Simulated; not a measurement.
## Formation energy and levels of the substitutional impurity S_Cl in AcCl3 (P6_3/m)

Charge states of S_Cl in AcCl3 (P6_3/m), set against the band edges. Model: a cell of 48 host atoms with 1 Cl taken out and 1 S put in.

Method: place-levels on PBEsol runs: charge-transition levels and formation energies with image-charge correction and potential alignment at the atomic sites.

### 1. Set-up

The cell holds 48 atoms: 12 Ac, 35 Cl and 1 S. Its edges and angles: a = 13.170 Å, b = 13.170 Å, c = 8.994 Å, α = 90.0°, β = 90.0°, γ = 120.0°. It derives from AcCl3 (space group P6_3/m). Nearest the centre at fractional (0.594, 0.492, 0.625): S47 at 0.00 Å, Ac29 at 3.00 Å, Ac27 at 3.01 Å, Ac3 at 3.01 Å, Cl44 at 3.44 Å, Cl20 at 3.44 Å, Cl36 at 3.47 Å, Cl38 at 3.47 Å.

Coordinates:

```xyz
48
Lattice="11.4055 6.5849 0.0000 -11.4055 6.5849 0.0000 0.0000 0.0000 8.9940" Properties=species:S:1:pos:R:3 pbc="T T T"
Ac   -3.8018    2.1950    3.3728
Ac    3.8018    2.1950    3.3728
Ac    0.0000    8.7799    3.3728
Ac   -7.6036    4.3900    1.1243
Ac    0.0000    4.3900    1.1243
Ac    7.6036    4.3900    1.1243
Cl   -5.6104    4.5883    3.3728
Cl    1.9933    4.5883    3.3728
Cl   -1.8085   11.1733    3.3728
Cl   -2.9770    4.0204    1.1243
Cl    4.6267    4.0204    1.1243
Cl    0.8248   10.6054    1.1243
Cl    1.8085    1.9966    1.1243
Cl   -1.9933    8.5816    1.1243
Cl    5.6104    8.5816    1.1243
Cl   -0.8248    2.5645    3.3728
Cl   -4.6267    9.1495    3.3728
Cl    2.9770    9.1495    3.3728
Cl   -8.7721    6.0170    3.3728
Cl   -1.1684    6.0170    3.3728
Cl    6.4352    6.0170    3.3728
Cl   -6.4352    7.1529    1.1243
Cl    1.1684    7.1529    1.1243
Cl    8.7721    7.1529    1.1243
Ac   -3.8018    2.1950    7.8698
Ac    3.8018    2.1950    7.8698
Ac    0.0000    8.7799    7.8698
Ac   -7.6036    4.3900    5.6213
Ac    0.0000    4.3900    5.6213
Ac    7.6036    4.3900    5.6213
Cl   -5.6104    4.5883    7.8698
Cl    1.9933    4.5883    7.8698
Cl   -1.8085   11.1733    7.8698
Cl   -2.9770    4.0204    5.6213
Cl    4.6267    4.0204    5.6213
Cl    0.8248   10.6054    5.6213
Cl    1.8085    1.9966    5.6213
Cl   -1.9933    8.5816    5.6213
Cl    5.6104    8.5816    5.6213
Cl   -0.8248    2.5645    7.8698
Cl   -4.6267    9.1495    7.8698
Cl    2.9770    9.1495    7.8698
Cl   -8.7721    6.0170    7.8698
Cl   -1.1684    6.0170    7.8698
Cl    6.4352    6.0170    7.8698
Cl   -6.4352    7.1529    5.6213
S     1.1684    7.1529    5.6213
Cl    8.7721    7.1529    5.6213
```

The host's dielectric constants go in as inputs: (3.43, 3.43, 3.72) for the electrons alone, (7.27, 7.27, 9.66) with the ions, from a response run on this crystal (DFPT, PBEsol) at that run's own cell.

The cell's shortest repeat is 9.0 Å.

### 2. What was run first

Levels follow from differences of total energies between charge states, each relaxed by itself.

Each atom starts 0.03 Å or so off its site in a random direction: a symmetric start keeps its symmetry, and would miss off-centre moves and Jahn–Teller distortions. Forces are taken at the zone centre alone. The cell holds 1 electron more than the neutral one, with a uniform background that keeps it neutral on the whole.

The sampling was tested on the host first: at the k-points planned (1x1x1 Gamma-centred) its energy lies 0.002 eV an atom from the dense-mesh value, under the bound of 0.02 eV set for this test; that bounds the host's error, not the defect's.

One of the inputs; charge, spin and start change from state to state.

Input file qm1.relax/input.yaml:

```yaml
crystal:
  lattice:
    - [11.40546705, 6.58494953, 0.0]
    - [-11.4054671, 6.58494944, 0.0]
    - [0.0, 0.0, 4.49702315]
  atoms:
    - { symbol: Ac, position: [0.0, 0.33333333, 0.75] }
    - { symbol: Ac, position: [0.33333333, 0.0, 0.75] }
    - { symbol: Ac, position: [0.66666667, 0.66666667, 0.75] }
    - { symbol: Ac, position: [0.0, 0.66666667, 0.25] }
    - { symbol: Ac, position: [0.33333333, 0.33333333, 0.25] }
    - { symbol: Ac, position: [0.66666667, 0.0, 0.25] }
    - { symbol: Cl, position: [0.10244526, 0.59434648, 0.75] }
    - { symbol: Cl, position: [0.43577859, 0.26101315, 0.75] }
    - { symbol: Cl, position: [0.76911192, 0.92767981, 0.75] }
    - { symbol: Cl, position: [0.17476544, 0.43577859, 0.25] }
    - { symbol: Cl, position: [0.50809878, 0.10244526, 0.25] }
    - { symbol: Cl, position: [0.84143211, 0.76911192, 0.25] }
    - { symbol: Cl, position: [0.23088808, 0.07232019, 0.25] }
    - { symbol: Cl, position: [0.56422141, 0.73898685, 0.25] }
    - { symbol: Cl, position: [0.89755474, 0.40565352, 0.25] }
    - { symbol: Cl, position: [0.15856789, 0.23088808, 0.75] }
    - { symbol: Cl, position: [0.49190122, 0.89755474, 0.75] }
    - { symbol: Cl, position: [0.82523456, 0.56422141, 0.75] }
    - { symbol: Cl, position: [0.07232019, 0.84143211, 0.75] }
    - { symbol: Cl, position: [0.40565352, 0.50809878, 0.75] }
    - { symbol: Cl, position: [0.73898685, 0.17476544, 0.75] }
    - { symbol: Cl, position: [0.26101315, 0.82523456, 0.25] }
    - { symbol: Cl, position: [0.59434648, 0.49190122, 0.25] }
    - { symbol: Cl, position: [0.92767981, 0.15856789, 0.25] }
  supercell: [1, 1, 2]
  defects: [{ substitution: { at: 46, symbol: S } }]
total_charge: -1
basis:
  ecutwfc: 420
  xc_grid: 2
hamiltonian:
  xc: pbesol
kpoints:
  mp_grid: { grid: [1, 1, 1] }
scf:
  occupations: { method: fixed }
  max_iter: 60
output:
  forces: true
  charged_corrections: { epsilon: [3.43, 3.43, 3.72], static_epsilon: [7.27, 7.27, 9.66] }
relax:
  f_tol: 0.02
  max_steps: 80
  random_displacement: { amplitude: 0.03, seed: 8415 }
checkpoint:
  write: "../qm1.relax.run"
  compress: false
  write_wavefunctions: true
  write_every: 100000
```

Run with:

```console
$ dft run input.yaml --threads 4 --pin off --max-ram 7536MiB --backend cpu --events-out ev --progress --plain --runs-dir out
```

The run of this state that the levels use, under PBEsol:

Input file qm1.point/input.yaml:

```yaml
crystal:
  checkpoint: "../qm1.relax.run"
  host: checkpoint
total_charge: -1
basis:
  ecutwfc: 420
  xc_grid: 2
hamiltonian:
  xc: pbesol
kpoints:
  mp_grid: { grid: [1, 1, 1] }
scf:
  occupations: { method: fixed }
  max_iter: 60
output:
  forces: true
  eigenvalues: true
  charged_corrections:
    epsilon: [3.43, 3.43, 3.72]
    static_epsilon: [7.27, 7.27, 9.66]
    defect_position: [0.594346, 0.491901, 0.625]
  eigenstates: { localisation: true }
  populations: true
  band_densities: [{ bands: [v1, v1] }, { bands: [c1, c1] }]
  write_density: true
  write_potential: true
  volumetric_format: npy
checkpoint:
  read: "../qm1.relax.run"
  write: "../qm1.point.run"
  compress: false
  write_wavefunctions: false
  write_every: 100000
```

Relaxations under PBEsol at the zone centre alone; times on 4 threads of Arm Neoverse V1, shared host:

```
charge  moment (μB)  occupations    outcome  steps  largest displacement against the far atoms (Å)     time
    −1            0        fixed  converged      5                                            0.17     75 s
     0            1        fixed  converged      5                                            0.16  2.2 min
```

Single points under PBEsol at the zone centre alone; times on 4 threads of Arm Neoverse V1, shared host:

```
charge  moment (μB)  occupations    outcome  time
    −1            0        fixed  converged  14 s
     0            1        fixed  converged  32 s
```

Distances (Å) from S47 to the nearest atoms after relaxation with PBEsol:

```
charge  moment (μB)       1.       2.       3.       4.       5.       6.
    −1            0  Ac 2.84  Ac 2.87  Ac 2.87  Cl 3.49  Cl 3.51  Cl 3.52
     0            1  Ac 2.99  Ac 2.99  Ac 3.01  Cl 3.29  Cl 3.32  Cl 3.32
```

### 3. Placing the levels, PBEsol

A charged cell interacts with its images and the background, and its potential has another zero than the host's. place-levels removes the first by a point-charge model, screened by the static dielectric constant since the ions have relaxed around the charge, and the second by comparing potentials at atoms far from the defect.

The host is a run of the defect-free crystal in the same cutoffs, grids and k-points, so that basis and sampling errors cancel in part in the differences. Its band edges come from a run of the primitive cell that searches the zone for them. The host is run in a cell of 24 atoms on a matching mesh. Chemical potentials are energies per atom of Cl (Cl2 molecule) and S (S12 rings, Pnnm, not the stable S8 form), run with the same functional and cutoff.

Input file levels.point.yaml:

```yaml
host:
  run: host.point.run
  levels_from: { run: edges.point.run }
states: [qm1.point.run, q0_M1.point.run]
geometry_from:
  qm1.point.run: qm1.relax.run
  q0_M1.point.run: q0_M1.relax.run
  host.point.run: host.relax.run
chemical_potentials:
  Cl:
    energy: -1060.711994
    dataset: "<sha256 of the dataset>"
  S:
    energy: -884.879081
    dataset: "<sha256 of the dataset>"
epsilon: [3.43, 3.43, 3.72]
static_epsilon: [7.27, 7.27, 9.66]
vertical:
  - { from: qm1.point.run, to: qm1.point_neutral.run }
```

Run with:

```console
$ dft place-levels levels.point.yaml -- --threads 4 --pin off --max-ram 7536MiB
```

Numbers of over 12 decimals in the logs are rounded to 6 here.

The program printed:

```text
[... repeated set-up lines and file paths are left out, and long positions are rounded to six places ...]
(0/-1) 1.557 eV above the valence edge, 3.386 eV under the conduction edge
formation energy of charge 0: +3.048 eV with the Fermi level at the valence edge
formation energy of charge -1: +4.605 eV with the Fermi level at the valence edge
vertical -1 to 0: no energy, since no alignment is typed
  the change from vertical[0].from (qm1.point.run) to vertical[0].to (qm1.point_neutral.run): by its potential at epsilon [3.43, 3.43, 3.72] it stands at 0.580 0.522 0.625, with an rms radius of about 2.3 Å (1.5 1.2 1.1 Å across the planes of the cell's [...]
  edges by pbesol of host.levels_from (edges.point.run), its mesh sampled to repeats of 26.98 Å (the valence edge +0.029 eV and the conduction edge -0.001 eV from those of the host's own run), gap 4.943 eV; the host is sampled to repeats of 8.99 Å
  the defect's cells are sampled to repeats of 8.99 Å, like sampling
  charge 0: +0.000 eV for its dipole among its images, +0.000 omitted
  charge -1: -228424.4093 eV with its correction of +0.177 eV, at epsilon [7.27, 7.27, 9.66], aligned at sites: +0.0403 eV, mean over 36 atomic sites at or beyond 4.50 Å from the defect at [0.5943, 0.4919, 0.6250], with +0.006293 for the charge's moments and [...]
  of states[1] (q0_M1.point.run): its only k-point is the zone centre, where a defect's energies can be off by tenths of an eV or more: see "From the zone centre to a mesh" in the quickstart; stability_check_not_made
  of states[0] (qm1.point.run): its only k-point is the zone centre, where a defect's energies can be off by tenths of an eV or more: see "From the zone centre to a mesh" in the quickstart; [...]
  of vertical[0].from (qm1.point.run): its only k-point is the zone centre, where a defect's energies can be off by tenths of an eV or more: see "From the zone centre to a mesh" in the quickstart; [...]
  of vertical[0].to (qm1.point_neutral.run): its only k-point is the zone centre, where a defect's energies can be off by tenths of an eV or more: see "From the zone centre to a mesh" in the quickstart; [...]
```

The job ended after 0.22 s (4 threads of Arm Neoverse V1, shared host).

Under PBEsol the gap is 4.94 eV, (0/−1) 1.56 eV.

Levels between the charges placed, in eV above the valence top:

```
        gap (eV)  (0/−1)
PBEsol      4.94    1.56
```

Corrections by state:

```
charge  moment (μB)  image terms and alignment (eV)  band filling (eV)                               ε used  over the lowest of its charge, as the program ranks them, band filling apart (eV)
     0          1.0                           0.000                  -                                    -                                                                              0.000
    −1          0.0                           0.177                  -  principal values (7.27, 7.27, 9.66)                                                                              0.000
```

The charged structures listed were also run neutral, and place-levels reads from each pair, by the potential or the spins, how wide the charge is by which they differ; that can be the carrier of either run.

```
charge  rms radius (Å)  spread where it is widest against the cell (Å)  wide from (Å)  reading
    −1             2.3                                            1.51           1.98   narrow
```

The neutral runs of these pairs need not share the spin of the lowest neutral state, and very wide values only mean spread over the cell.

From the program's caveats on the states, each cut to its opening words:

- charge 0 (1 μB), −1: its only k-point is the zone centre, where a defect's energies can be off by tenths of an eV or more
- charge 0 (1 μB): flagged: stability check not made
- charge −1: its displacements don't fall off away from the defect: farther atoms stand 0.02 Å off the host's places

The host's formation energy from the elements is -2.584 eV per atom; it sets how far the chemical potentials can move.

Limit set by the element alone; other compounds of these elements are not counted. Chemical potentials from the elements' reference states: Ac 0.00 eV, Cl -3.44 eV, S 0.00 eV. Formation energies (Ac-rich), with the Fermi level at the valence top and at the conduction bottom (gap 4.94 eV):

```
charge  at valence top (eV)  at conduction bottom (eV)  correction included (eV)
     0                -0.40                      -0.40                      0.00
    −1                 1.16                      -3.78                      0.18
```

(Fermi level (eV), lowest formation energy (eV)): (0.00, -0.40), (0.45, -0.40), (0.90, -0.40), (1.35, -0.40), (1.80, -0.64), (2.24, -1.08), (2.70, -1.54), (3.15, -1.99), (3.60, -2.44), (4.04, -2.88), (4.49, -3.33), (4.94, -3.78)

Limit set by the element alone; other compounds of these elements are not counted. Chemical potentials from the elements' reference states: Cl 0.00 eV, Ac -10.33 eV, S 0.00 eV. Formation energies (Cl-rich), with the Fermi level at the valence top and at the conduction bottom (gap 4.94 eV):

```
charge  at valence top (eV)  at conduction bottom (eV)  correction included (eV)
     0                 3.05                       3.05                      0.00
    −1                 4.60                      -0.34                      0.18
```

```csv
Fermi level (eV),lowest formation energy (eV)
0.00,3.05
0.45,3.05
0.90,3.05
1.35,3.05
1.80,2.81
2.24,2.36
2.70,1.91
3.15,1.46
3.60,1.01
4.04,0.56
4.49,0.11
4.94,-0.34
```

### 4. place-levels, r2SCAN

r2SCAN on the same structure is run to see how far the result rests on the functional, though not on the errors that semilocal functionals share.

Input file qm1.r2scan/input.yaml:

```yaml
crystal:
  checkpoint: "../qm1.relax.run"
  host: checkpoint
total_charge: -1
basis:
  ecutwfc: 500
  xc_grid: 2
hamiltonian:
  xc: r2scan
kpoints:
  mp_grid: { grid: [1, 1, 1] }
scf:
  occupations: { method: fermi_dirac, width: 0.01 }
  max_iter: 60
output:
  forces: true
  eigenvalues: true
  charged_corrections:
    epsilon: [3.43, 3.43, 3.72]
    static_epsilon: [7.27, 7.27, 9.66]
    defect_position: [0.594346, 0.491901, 0.625]
checkpoint:
  write: "../qm1.r2scan.run"
  compress: false
  write_wavefunctions: false
  write_every: 100000
```

Run time: 47 s. Hardware: 4 threads; peak memory 3.5 GiB; 2.9 min of CPU time.

Input file levels.r2scan.yaml:

```yaml
host:
  run: host.r2scan.run
  levels_from: { run: edges.r2scan.run }
states: [qm1.r2scan.run, q0_M1.r2scan.run]
geometry_from:
  qm1.r2scan.run: qm1.relax.run
  q0_M1.r2scan.run: q0_M1.relax.run
  host.r2scan.run: host.relax.run
chemical_potentials:
  Cl:
    energy: -1083.517615
    dataset: "<sha256 of the dataset>"
  S:
    energy: -905.805179
    dataset: "<sha256 of the dataset>"
```

Run with:

```console
$ dft place-levels levels.r2scan.yaml -- --threads 4 --pin off --max-ram 7536MiB
```

The program printed:

```text
(0/-1) 1.928 eV above the valence edge, 3.691 eV under the conduction edge
formation energy of charge 0: +3.088 eV with the Fermi level at the valence edge
formation energy of charge -1: +5.016 eV with the Fermi level at the valence edge
  edges by r2scan of host.levels_from (edges.r2scan.run), its mesh sampled to repeats of 26.98 Å (the valence edge +0.037 eV and the conduction edge -0.000 eV from those of the host's own run), gap 5.619 eV; the host is sampled to repeats of 8.99 Å
[... the lines on each state left out ...]
```

Run time: 0.18 s. Hardware: 4 threads.

Under r2SCAN the gap is 5.62 eV, (0/−1) 1.93 eV; the stage before (PBEsol) gave a gap of 4.94 eV and levels within 0.37 eV of these.

### 5. The ladder

Levels between neighbouring charges, in eV above each run's own valence top:

```
                                                gap (eV)  (0/−1)  CPU time a state at this stage (restarts are quicker than cold starts)
                     PBEsol, zone centre alone      4.94    1.56                                                                    85 s
r2SCAN on PBEsol structures, zone centre alone      5.62    1.93                                                                 5.7 min
```

### 6. Summary of results

```json
{
  "gap of the host": "4.94 eV (PBEsol)",
  "level (0/minus 1)": "1.56 eV above the valence top",
  "lowest of the charges placed, just above the valence top (0.02 eV)": "0",
  "lowest of the charges placed, just below the conduction bottom (0.02 eV)": "−1",
  "lowest formation energy at mid-gap of the charges run, Ac-rich": "-1.31 eV",
  "lowest formation energy at mid-gap of the charges run, Cl-rich": "2.13 eV"
}
```

What this shows: Of the charges placed (−1 and 0), the lowest changes at 1.56 eV (0/−1) above the valence top, in a gap of 4.94 eV. Charges above 0 and below −1 were not placed, so these runs say nothing of levels that involve them. States placed: 0 at 1 μB; −1 at 0 μB. Other spin states or structures, where not listed, weren't placed. S is taken at its element; compounds, which aren't counted here, bound the chemical potentials and would shift these formation energies. The lowest formation energy (Ac-rich) is negative across the gap, so the defect would form by itself: these chemical potentials lie beyond what competing compounds allow, or the host is unstable against it. Limits: sampling at the zone centre alone can move energies of charged and open-shell states by tenths of an eV or more in cells of this size; the images are only 9.0 Å apart; PBEsol makes the gap too small and tends to spread out bound carriers; where a gas molecule sets a chemical potential or the host's formation energy, its binding is uncorrected; spin–orbit coupling, which can matter with heavy atoms, is left out.

[Logs are printed without paths, hosts, clocks, repeated set-up lines and the standing remarks that a program may print on its own settings, such as how far it seeks lower states.]

[Hosts, paths, dates, database ids (printed as entryN), source tags and the programs' standing remarks are cut or masked in the printed files.]

[Where a table of states has a column of steps, it counts the stored structures, which are thinned; the runs took as many ionic steps or more.]

[A defect's name tells the site on which it was built; relaxed atoms can leave that site.]

[For some hosts the program warned that the k-mesh of the response run may be too coarse for force constants and the static dielectric constant; such warnings are not shown here.]
